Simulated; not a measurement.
**Te2Mo (layers cut from the bulk crystal): the gap up the ladder of methods**

What gap does each level of theory give for Te2Mo (layers cut from the bulk crystal), and in what time?

Program: an electronic-structure code. Level of theory: density functionals, hybrids and G0W0, plane waves, PAW. Results are calculated unless marked as measured.

**1. Starting point**

The cell holds 3 atoms: 2 Te and 1 Mo. Cell: a = 3.444 Å, b = 3.444 Å, c = 30.500 Å, α = 90.0°, β = 90.0°, γ = 120.0°. It derives from Te2Mo. Vacuum lies along c.

The structure was relaxed with PBEsol-D3(BJ). At the settings of the band run the largest force is still 0.09 eV/Å. The runs that relaxed it are not among those shown. Spin-orbit coupling is left out unless a step names it. The default PAW set here is soft_2. Its files were made with PBE. The Coulomb interaction is cut off across the vacuum.

**2. PBEsol on the 6×6×1 mesh**

Levels along a band path and on the mesh show where this functional puts the band edges.

This step: DFT, PBEsol, plane waves, PAW.

input.yaml reads:

```yaml
crystal:
  lattice:
    - [3.4442427173, 0.0, 0.0]
    - [-1.7221213586, 2.98280169, 0.0]
    - [0.0, 0.0, 30.5]
  atoms:
    - { symbol: Te, position: [0.3333333333, 0.6666666667, 0.4404695171] }
    - { symbol: Mo, position: [0.6666666667, 0.3333333333, 0.5] }
    - { symbol: Te, position: [0.3333333333, 0.6666666667, 0.5595304829] }
  periodic: [true, true, false]
kpoints:
  mp_grid: { grid: [6, 6, 1] }
  band_path:
    path:
      - [0, 0, 0]
      - [0.5, 0, 0]
      - [0.3333333333333, 0.3333333333333, 0]
      - [0, 0, 0]
    npoints: 6
hamiltonian:
  xc: pbesol
scf:
  occupations: { method: fermi_dirac, width: 0.02 }
  n_extra_bands: 5
output:
  eigenvalues: true
  forces: true
  stress: true
```

Started as:

```bash
$ dft run input.yaml --threads 32 --pin off --max-ram 129024MiB --backend cuda --events-out ev --progress --plain --runs-dir out --devices 1 --max-vram 157GiB  # rebuilt from the run's record
```

Numbers of over 12 decimals in the logs are rounded to 6 here.

The log of the run:

```text
scf.n_extra_bands = 5 over 23 filled bands (N_el = 46.0): the run solves 28 bands
GPUs: using 1 of 1 available (devices: 1).
Engine: dft, aarch64-unknown-linux-gnu
Pseudopotentials: kind: paw
Pseudopotential: Te, paw, valence charge 16, recommended cutoff 420 eV (normal), Te.paw
Pseudopotential: Mo, paw, valence charge 14, recommended cutoff 420 eV (normal), Mo.paw
Functional definition: PBEsol
  exchange = pbesol_x
  correlation = pbesol_c
device memory: the entry about to start is reckoned to put 9.3 GiB on a device that reports 182.5 GiB free (of which the cap on the GPU budget leaves the run 157.0 GiB)
GPU FFT provider: cuFFT
GPU libraries: cuBLAS 13.8.1, cuFFT 12.4.0, cuSOLVER 12.3.2
GPU matrix products: emulated (plane waves: as basis.precision tells), large ones in fixed point in workspaces of 1.00 GiB
Crystal: 3 atoms, lattice volume = 313.342 Å³
Basis set: ecut = 420 eV, 6089 PW (Γ), exchange–correlation on 48×48×432 points (8 copies of the dense FFT grid, shifted against one another)
Bands: 28, of which v1, the nominal top of the filled ones, is band 23 counted from 1 (22 counted from 0)
Symmetry: 12 space group operations
Space group: P-6m2 (ITA 187), of the structure as read, at distance tolerance 6.8e-5 Å
k-points: 7 of 36 (time reversal used)
Non-local potential: Te, projectors of the file, l = 0: 2, l = 1: 2, l = 2: 2, l = 3: 2
Non-local potential: Mo, projectors of the file, l = 0: 3, l = 1: 2, l = 2: 2, l = 3: 1
PAW form: soft (Blöchl's): semilocal exchange-correlation on the pseudo side does not see the compensation charge
PAW frozen core: Te, regenerated for the run's functional, and the local potential with it (the file was generated under x = pbe(κ = 0.804, μ = 0.219515), c = pbe(β = 0.066725))
PAW frozen core: Mo, regenerated for the run's functional, and the local potential with it (the file was generated under x = pbe(κ = 0.804, μ = 0.219515), c = pbe(β = 0.066725))
PAW one-centre angular grid: Te, 590 points (default); XC on 64 Gauss nodes
PAW one-centre angular grid: Mo, 590 points (default); XC on 64 Gauss nodes
Initial density: superposition of atomic densities (neutral atoms: chi_scale 0, normalization atom), corrected by the library's trained network
Initial wavefunctions: pseudopotential atomic-orbital guess
GPU buffer pool allocated for 124416 grid points (all kernels)
GPU transforms: local potential and band sums: pruned to the plane-wave sphere, on 24×24×216
Functional: x = pbesol(κ = 0.804, μ = 0.123457), c = pbesol(β = 0.046)
SCF iter   1: F=—  HF=-18701.262164 eV  |F-HF|=—  |Δ(HF+E_count)|=         —  Δρ=2.94e-3  dr2=1.64e-2  ethr=1.77e-3  ⟨swp⟩=17.1  Hψ=1507  notcnv=0
preconditioner: auto → Resta (q_TF=auto, 1.982 Å⁻¹)  ε∞=2.4  [insulator: Δε(μ)=1.292 eV  Ē_g=7.507 eV  σ=0.020 eV  W_gap=1.00  n_scr=18 (ndim 8)  ℏωp=8.9 eV  f_vac=0.746  D(μ)=0.00/eV (n_scr^D=0)  ε∞_Penn≈2.4  vacuum switching on, ρ_ref=4.1e-3 e/Å³]
SCF iter   2: F=—  HF=-18701.259190 eV  |F-HF|=—  |Δ(HF+E_count)|=   2.97e-3  Δρ=1.40e-3  dr2=5.16e-3  ethr=3.57e-5  ⟨swp⟩=4.0  Hψ=528  notcnv=0  defer=7
SCF iter   3: F=—  HF=-18701.261786 eV  |F-HF|=—  |Δ(HF+E_count)|=   2.60e-3  Δρ=1.18e-3  dr2=1.30e-2  ethr=1.12e-5  ⟨swp⟩=3.7  Hψ=422  notcnv=0  defer=7  recentre
SCF iter   4: F=—  HF=-18701.260769 eV  |F-HF|=—  |Δ(HF+E_count)|=   1.02e-3  Δρ=2.72e-4  dr2=1.56e-4  ethr=1.12e-5  ⟨swp⟩=2.9  Hψ=315  notcnv=0  defer=7
SCF iter   5: F=—  HF=-18701.260697 eV  |F-HF|=—  |Δ(HF+E_count)|=   7.23e-5  Δρ=4.19e-5  dr2=5.99e-6  ethr=3.39e-7  ⟨swp⟩=4.3  Hψ=454  notcnv=0  defer=7
SCF iter   6: F=—  HF=-18701.261046 eV  |F-HF|=—  |Δ(HF+E_count)|=   3.48e-4  Δρ=1.46e-5  dr2=8.63e-7  ethr=1.30e-8  ⟨swp⟩=3.1  Hψ=409  notcnv=0  defer=7
SCF iter   7: F=-18701.261047 eV  HF=-18701.261047 eV  |F-HF|=5.51e-8  |Δ(HF+E_count)|=   1.78e-6  Δρ=3.24e-6  dr2=4.52e-8  ethr=2.17e-10  ⟨swp⟩=16.3  Hψ=1317  notcnv=0
SCF 1 converged in 7 iterations: F = -18701.261047 eV  dr2 = 4.52e-8
[...]
device memory: the entry about to start is reckoned to put 2.0 GiB on a device that reports 182.5 GiB free (of which the cap on the GPU budget leaves the run 157.0 GiB)
NSCF: frozen V_eff on 19 k-points, pencils in batches of 32, up to order 124
SCF converged after 7 iterations
Free energy (F): -18701.261047 eV
Harris-Foulkes:  -18701.261047 eV  (|F-HF|=5.51e-8)
Internal energy: -18701.261047 eV  (E = F + TS)
E sigma→0 (E₀):  -18701.261047 eV
Fermi energy:    -4.260688 eV
--- Per-component energies (eV) ---
  E_band       = -1361.509439
  E_kinetic    = 807.220046
  E_local      = -110930.581587  (includes V_loc(G=0)·N_el)
  E_nonlocal   = -469.477456
  E_hartree    = 55288.800525
  E_xc         = -430.795034
  E_vxc        = -438.979940  (∫ρ·V_xc dr)
  E_paw        = -12314.452781  (= ΣΔE_a)
  E_vpaw       = -907.245966  (= ΣTr[D̂ρ^β])
  E_aug_tail   = -0.000315  (compensation charges beyond the density's cutoff)
  E_ewald      = 49347.066624
  E_core_change = 0.958930  (= ΣΔE_core)
  E_smearing   = -0.000000  (= −TS)
  E_closure    = -0.000000  (closes the sum)
  Σ components = -18701.261047   (vs F -18701.261047, Δ=0.00e0)
--- Forces (eV/Å), atoms counted from 1 ---
  atom   1  Te    -0.00000000    -0.00000000    -0.08864858
  atom   2  Mo    -0.00000000     0.00000000     0.00000000
  atom   3  Te    -0.00000000    -0.00000000     0.08864858
  max |Σ_I F_I| component: 2.31e-17 eV/Å
--- 2D stress c σ (N/m, compression-positive) ---
        1.757245       0.000000       0.000000
        0.000000       1.757245       0.000000
        0.000000       0.000000       0.000000
  P = ½ c Tr σ = 1.7572 N/m
--- Band table (eV; the first three rows and the last of 7) ---
[... rows of the band table ...]
  ° read free of the cell's end (the report's vacuum.weakly_bound_levels)
```

The job ended after 1.6 s (1 × NVIDIA GB200 with 32 threads of Arm Neoverse V2, shared host; peak memory 1.2 GiB).

Numbers from this step:

- filled bands: 23
- gap: 1.271 eV
- valence top at: K
- conduction bottom at: k = (0.167, 0.167, 0.000)
- least direct gap: 1.320 eV
- cell height: 30.50 Å
- thickness between outer atoms: 3.631 Å
- ionisation potential (top face): 4.885 eV
- electron affinity (top face): 3.614 eV

Over mesh and path the gap is 1.271 eV, from k = (0.333, 0.333, 0.000) to k = (0.167, 0.167, 0.000). The least direct gap found is 1.320 eV, at k = (0.333, 0.333, 0.000).

**3. PBEsol+SOC on the 6×6×1 mesh**

This run has two-component orbitals with spin-orbit coupling.

This step: DFT, PBEsol with spin-orbit coupling, plane waves, PAW.

input.yaml, the sections that differ from step 2:

```yaml
kpoints:
  mp_grid: { grid: [6, 6, 1] }
  band_path:
    path:
      - [0.0, 0.0, 0.0]
      - [0.5, 0.0, 0.0]
      - [0.3333333333, 0.3333333333, 0.0]
      - [0.1666666667, 0.1666666667, 0.0]
    npoints: 1
scf:
  occupations: { method: fermi_dirac, width: 0.02 }
  n_extra_bands: 10
magnetization:
  noncollinear: true
  spin_orbit: true
# crystal, hamiltonian, output: as in step 2
```

The log of the run:

```text
[...]
GPUs: using 1 of 1 available (devices: 1).
[...]
non-collinear run that drives no moment, with spin-orbit: no starting moment large enough to seed its density (crystal.atoms[].spin), no starting occupations that ask for one, no magnetisation constraint and no magnetic field, so the semilocal B_xc is pinned to zero
[...]
GPU FFT provider: cuFFT
GPU libraries: cuBLAS 13.8.1, cuFFT 12.4.0, cuSOLVER 12.3.2
[...]
Crystal: 3 atoms, lattice volume = 313.342 Å³
Basis set: ecut = 420 eV, 6089 PW (Γ), exchange–correlation on 48×48×432 points (8 copies of the dense FFT grid, shifted against one another)
Bands: 56, of which v1, the nominal top of the filled ones, is band 46 counted from 1 (45 counted from 0)
Symmetry: 12 space group operations + 12 with time reversal
[...]
k-points: 7 of 36 (time reversal used)
[...]
Absolute magnetization: 0.0000 μB (∫|m|)
  site 0: m = (+0.0000, +0.0000, +0.0000) μB, |m| = 0.0000 μB  (R = 1.11 Å)
  site 1: m = (+0.0000, +0.0000, +0.0000) μB, |m| = 0.0000 μB  (R = 1.11 Å)
  site 2: m = (+0.0000, +0.0000, +0.0000) μB, |m| = 0.0000 μB  (R = 1.11 Å)
Free energy (F): -18707.703877 eV
[...]
Internal energy: -18707.703877 eV  (E = F + TS)
E sigma→0 (E₀):  -18707.703877 eV
Fermi energy:    -4.207907 eV
[...]
--- Forces (eV/Å), atoms counted from 1 ---
  atom   1  Te    -0.00000000    -0.00000000    -0.10167562
  atom   2  Mo     0.00000000     0.00000000     0.00000000
  atom   3  Te    -0.00000000    -0.00000000     0.10167562
  max |Σ_I F_I| component: 1.39e-17 eV/Å
--- 2D stress c σ (N/m, compression-positive) ---
        1.811862       0.000000       0.000000
        0.000000       1.811862       0.000000
        0.000000       0.000000       0.000000
  P = ½ c Tr σ = 1.8119 N/m
--- Band table (eV; the first three rows and the last of 7) ---
[... rows of the band table ...]
  ° read free of the cell's end (the report's vacuum.weakly_bound_levels)
[key lines of the parts left out:]
SCF converged after 9 iterations
Magnetization: |M| = 0.0000 μB,  M = (+0.0000, +0.0000, +0.0000) μB
```

Elapsed: 1.7 s, on 1 × NVIDIA GB200 with 32 threads; peak memory 1.3 GiB; 5.7 s of CPU time.

This step gave:

| Property | Result |
| --- | --- |
| gap | 1.119 eV |
| valence top at | K |
| conduction bottom at | k = (0.167, 0.167, 0.000) |
| least direct gap | 1.183 eV |
| cell height | 30.50 Å |
| thickness between outer atoms | 3.631 Å |
| ionisation potential (top face) | 4.756 eV |
| electron affinity (top face) | 3.637 eV |

Over mesh and listed points the gap is 1.119 eV, from k = (0.333, 0.333, 0.000) to k = (0.167, 0.167, 0.000). The least direct gap found is 1.183 eV, at k = (0.333, 0.333, 0.000). PBEsol+SOC against PBEsol: 1.119 − 1.271 = −0.152 eV, with the same mesh, set of files (read in its fully relativistic form for the spin-orbit run) and cutoff, and both edges at the same k points. The spin-orbit run sees mesh and listed points alone, so its gap is an upper bound: the coupling can move an edge off these points, the more so as this crystal has no centre of inversion, and the change over the zone, its sign included where it is small, is not known.

**4. r2SCAN on the 6×6×1 mesh**

r2SCAN is a meta-GGA: it depends on the kinetic-energy density as well as on the density and its gradient.

This step: DFT, r2SCAN, plane waves, PAW.

Changes to input.yaml since step 3:

```diff
@@ -20,9 +20,6 @@
 hamiltonian:
-  xc: pbesol
+  xc: r2scan
 scf:
-  occupations: { method: fermi_dirac, width: 0.02 }
-  n_extra_bands: 10
-magnetization:
-  noncollinear: true
-  spin_orbit: true
+  occupations: { method: fixed }
+  n_extra_bands: 5
 output:
```

The log of the run:

```text
[...]
GPUs: using 1 of 1 available (devices: 1).
[...]
GPU FFT provider: cuFFT
GPU libraries: cuBLAS 13.8.1, cuFFT 12.4.0, cuSOLVER 12.3.2
[...]
Crystal: 3 atoms, lattice volume = 313.342 Å³
Basis set: ecut = 500 eV, 7959 PW (Γ), exchange–correlation on 108×108×900 points (64 copies of the dense FFT grid, shifted against one another)
[...]
atom   3  Te    -0.00000000    -0.00000000     0.25821964
  max |Σ_I F_I| component: 1.39e-17 eV/Å
--- 2D stress c σ (N/m, compression-positive) ---
        4.596434       0.000000       0.000000
        0.000000       4.596434       0.000000
        0.000000       0.000000       0.000000
  P = ½ c Tr σ = 4.5964 N/m
--- Band table (eV; the first three rows and the last of 7) ---
[... rows of the band table ...]
  ° read free of the cell's end (the report's vacuum.weakly_bound_levels)
[key lines of the parts left out:]
SCF converged after 7 iterations
Free energy (F): -18957.999823 eV
Fermi energy:    -4.940578 eV
```

Wall time 1.7 s (1 × NVIDIA GB200 with 32 threads); peak memory 1.5 GiB; 5.6 s of CPU time.

This step gave:

* gap: 1.385 eV
* valence top at: K
* conduction bottom at: k = (0.167, 0.167, 0.000)
* least direct gap: 1.410 eV
* ionisation potential (top face): 4.940 eV
* electron affinity (top face): 3.556 eV

Over mesh and listed points the gap is 1.385 eV, from k = (0.333, 0.333, 0.000) to k = (0.167, 0.167, 0.000). The least direct gap found is 1.410 eV, at k = (0.333, 0.333, 0.000). r2SCAN against PBEsol: 1.385 − 1.271 = +0.114 eV. The runs also differ in plane-wave cutoff (420 eV and 500 eV), so how much of this comes from the functional alone is not known.

**5. HSE06 on the 6×6×1 mesh**

HSE06 mixes in a quarter of exact exchange at short range.

This step: DFT, HSE06, plane waves, PAW.

Changes to input.yaml since step 4:

```diff
@@ -20,3 +20,3 @@
 hamiltonian:
-  xc: r2scan
+  xc: hse06
 scf:
@@ -26,3 +26 @@
   eigenvalues: true
-  forces: true
-  stress: true
```

The log of the run:

```text
[...]
GPUs: using 1 of 1 available (devices: 1).
[...]
davidson cushion auto → on  (no smearing: the cushion is to keep the highest requested band from converging to the state above it; pin scf.eigensolver.cushion to override)
[...]
GPU FFT provider: cuFFT
GPU libraries: cuBLAS 13.8.1, cuFFT 12.4.0, cuSOLVER 12.3.2
[...]
Crystal: 3 atoms, lattice volume = 313.342 Å³
Basis set: ecut = 420 eV, 6089 PW (Γ)
[...]
Free energy (F): -18927.540371 eV
Frozen-core exchange: fock
[...]
Internal energy: -18927.540371 eV  (E = F + TS)
E sigma→0 (E₀):  -18927.540371 eV
Fermi energy:    -5.139193 eV
[...]
--- Band table (eV; the first three rows and the last of 7) ---
[... rows of the band table ...]
  the weakly bound empty levels are not read free of the cell's end (exact_exchange)
```

Run time: 4.5 s. Hardware: 1 × NVIDIA GB200 with 32 threads; peak memory 1.8 GiB.

Numbers from this step:

```
gap                             : 1.729 eV
valence top at                  : K
conduction bottom at            : k = (0.167, 0.167, 0.000)
least direct gap                : 1.800 eV
ionisation potential (top face) : 5.139 eV
electron affinity (top face)    : 3.410 eV
exact-exchange fraction         : 0.25
```

Over mesh and listed points the gap is 1.729 eV, from k = (0.333, 0.333, 0.000) to k = (0.167, 0.167, 0.000). The least direct gap found is 1.800 eV, at k = (0.333, 0.333, 0.000). HSE06 against PBEsol: 1.729 − 1.271 = +0.458 eV, with the same mesh, files and cutoff, and both edges at the same k points.

**6. G0W0@PBEsol, 9×9×1 mesh, 711 empty bands, screening to 100 eV**

G0W0 replaces the xc potential by a self-energy built once from the orbitals of the start. Levels are corrected in the window of bands that the input names, at points of the mesh.

This step: G0W0 on PBEsol, plane waves, PAW.

input.yaml reads:

```yaml
crystal:
  lattice:
    - [3.4442427173, 0.0, 0.0]
    - [-1.7221213586, 2.98280169, 0.0]
    - [0.0, 0.0, 30.5]
  atoms:
    - { symbol: Te, position: [0.3333333333, 0.6666666667, 0.4404695171] }
    - { symbol: Mo, position: [0.6666666667, 0.3333333333, 0.5] }
    - { symbol: Te, position: [0.3333333333, 0.6666666667, 0.5595304829] }
  periodic: [true, true, false]
kpoints:
  mp_grid: { grid: [9, 9, 1] }
hamiltonian:
  xc: pbesol
scf:
  occupations: { method: fixed }
  convergence: { dr2_threshold: 1.0e-10 }
gw:
  n_empty_bands: 711
  ecut_chi: 100.0
  qp_bands: [v2, c2]
  qp_kpoints: band_edges
  screening: { model: contour_deformation }
```

The log of the run:

```text
GPUs: using 1 of 1 available (devices: 1).
[...]
GPU FFT provider: cuFFT
GPU libraries: cuBLAS 13.8.1, cuFFT 12.4.0, cuSOLVER 12.3.2
[...]
Crystal: 3 atoms, lattice volume = 313.342 Å³
Basis set: ecut = 420 eV, 6089 PW (Γ)
Bands: 28, of which v1, the nominal top of the filled ones, is band 23 counted from 1 (22 counted from 0)
Symmetry: 12 space group operations
[...]
2    25     -2.5788   -13.4255    -3.9081   -17.8770  0.7188    -2.0230    -2.0354  root
[...]
11    22     -6.7348   -18.4375     1.7985   -16.3388  0.6889    -7.0398    -7.0350  root
    11    23     -4.8854   -18.0851     0.1606   -17.9319  0.6982    -4.8780    -4.8780  root
    11    24     -3.5638   -15.3242    -3.9224   -19.8189  0.6920    -2.9792    -2.9915  root
    11    25     -3.1098   -12.9047    -3.7952   -17.2361  0.7180    -2.5630    -2.5736  root
[key lines of the parts left out:]
SCF converged after 10 iterations
Free energy (F): -18701.262551 eV
Fermi energy:    -4.885384 eV
```

It took 32 s on 1 × NVIDIA GB200 with 32 threads; peak memory 3.5 GiB; 1.9 min of CPU time.

This step gave:

```
bands summed                                    : 734
plane waves in the screening matrix             : 703
G0W0 gap over the corrected points              : 1.756 eV
k of the valence top                            : 0.3333, 0.3333, 0
k of the conduction bottom                      : 0.1111, 0.2222, 0
starting gap on the mesh                        : 1.310 eV
Z at the valence top                            : 0.6982
Z at the conduction bottom                      : 0.7121
least direct G0W0 gap over the corrected points : 1.886 eV
```

Over 10 of 12 irreducible mesh points the G0W0 gap is 1.756 eV, from k = (0.333, 0.333, 0.000) to k = (0.111, 0.222, 0.000). The PBEsol gap of this run on the mesh is 1.310 eV. The two states that bound the G0W0 gap lie that far apart at the start, so the correction of the gap is 1.756 − 1.310 = +0.446 eV.

(Part 1 of 2 ends here.)

[Paths, hosts, dates, memory and timing lines, banners, echoed tables and standing remarks are left out of the program output.]

[Logs are printed without paths, hosts, clocks, repeated set-up lines and the standing remarks that a program may print on its own settings, such as how far it seeks lower states.]

[Runs of the session that timed out or met a known fault of the program may be left out.]

[Cells called generated may have been cut or substituted from an entry of the Crystallography Open Database or the Materials Project.]

[Hosts, paths, dates, database ids (printed as entryN), source tags and the programs' standing remarks are cut or masked in the printed files.]
